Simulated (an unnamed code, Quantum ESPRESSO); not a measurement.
# TePb: heat capacity C_V against temperature, fitted and tested on a withheld row

System: TePb, 1 Te and 1 Pb in the cell, space group Fm-3m. Cell as run: a = 4.507, b = 4.507, c = 4.507 Å, angles 60.0, 60.0, 60.0°, 2 atoms.

Method: DFT LDA, scalar-relativistic, plane waves, GBRV ultrasoft pseudopotentials (Quantum ESPRESSO 7.5). Settings shared by all rows: cutoff 40 Ry, 6×6×6 k-mesh, fixed occupations, 2×2×2 q-mesh, acoustic sum rule “simple”, DOS mesh 12×12×12. QE GBRV and the unnamed code, PseudoDojo differ by 2.2 cm⁻¹ in the root mean square and by 4.4 cm⁻¹ at most, 4.0 % of the highest mode compared (acoustic modes at Γ left out; ph.x's values are those before the sum rule); the two use different potentials, and the cell was not relaxed for the second set. These are harmonic frequencies at zero temperature: anharmonic shifts and linewidths and thermal expansion are left out. Spin-orbit coupling is left out, which can matter for the heavy elements here.

Harmonic thermodynamic functions per atom, summed over the density of states scaled to three modes an atom; melting is ignored.

Computed values, one withheld:

| temperature (K) | heat capacity C_V (J/mol-atom/K) |
| --- | --- |
| 0 | 0.00 |
| 50 | 17.69 |
| 100 | 22.75 |
| 200 | ? |
| 300 | 24.68 |
| 400 | 24.80 |
| 500 | 24.85 |
| 600 | 24.88 |
| 700 | 24.90 |
| 800 | 24.91 |
| 900 | 24.92 |
| 1000 | 24.92 |

Q: What heat capacity C_V should the row at temperature = 200 K hold? Fit a suitable law to the other rows.

**Law.** At high temperature the harmonic heat capacity approaches 3R as C_V = 3R (1 − Θ²/20T² + b/T⁴), a parabola in 1/T², with Θ the second-moment Debye temperature. Only rows above 0.85 × 3R are used. In symbols, C_V = c0 + c1 w + c2 w², w = 10⁴/T², with heat capacity C_V in J/mol-atom/K.

**Fit.** Least squares on 9 rows gives c0 = 24.9478, c1 = -2.4232 and c2 = 0.22545.

| temperature (K) | w | computed | fit | computed − fit |
| --- | --- | --- | --- | --- |
| 100 | 1 | 22.75 | 22.750 | 0.000 |
| 300 | 0.11111 | 24.68 | 24.681 | -0.001 |
| 400 | 0.0625 | 24.80 | 24.797 | 0.003 |
| 500 | 0.04 | 24.85 | 24.851 | -0.001 |
| 600 | 0.027778 | 24.88 | 24.881 | -0.001 |
| 700 | 0.020408 | 24.90 | 24.898 | 0.002 |
| 800 | 0.015625 | 24.91 | 24.910 | 0.000 |
| 900 | 0.012346 | 24.92 | 24.918 | 0.002 |
| 1000 | 0.01 | 24.92 | 24.924 | -0.004 |

The intercept, 24.95, stands against 3R = 24.94 J/(mol K). From the linear term, Θ = √(−20 × 10⁴ c1 / c0) = 139 K.

**Prediction.** At temperature = 200 K, w = 0.25, so the law predicts 24.356 J/mol-atom/K. The computed value is 24.37 J/mol-atom/K, 0.014 above the prediction (0.1 % of it). The row lies between fitted rows, so this is an interpolation. The miss is 7.5 times the rms residual of the fit, 0.002.

Measured cost of this study's runs, whether or not they are used above (LDA, TePb, 2 atoms, k-mesh 6×6×6, cutoff 40 Ry), on shared hosts:

| program | run | q-mesh | hardware | wall time |
| --- | --- | --- | --- | --- |
| Quantum ESPRESSO's pw.x | SCF | – | 4 MPI ranks of Arm Neoverse N1 | 12 s |
| Quantum ESPRESSO's ph.x | phonons by linear response | 2×2×2 | 4 MPI ranks of Arm Neoverse N1 | 8.4 min |
| Quantum ESPRESSO's matdyn.x | phonon density of states | 2×2×2 | 1 thread of Arm Neoverse N1 | 1.3 s |

Each time is that of one step. Some steps read the files of earlier runs, which need not all be listed here.

[Hosts, paths, dates, database ids (printed as entryN), source tags and the programs' standing remarks are cut or masked in the printed files.]
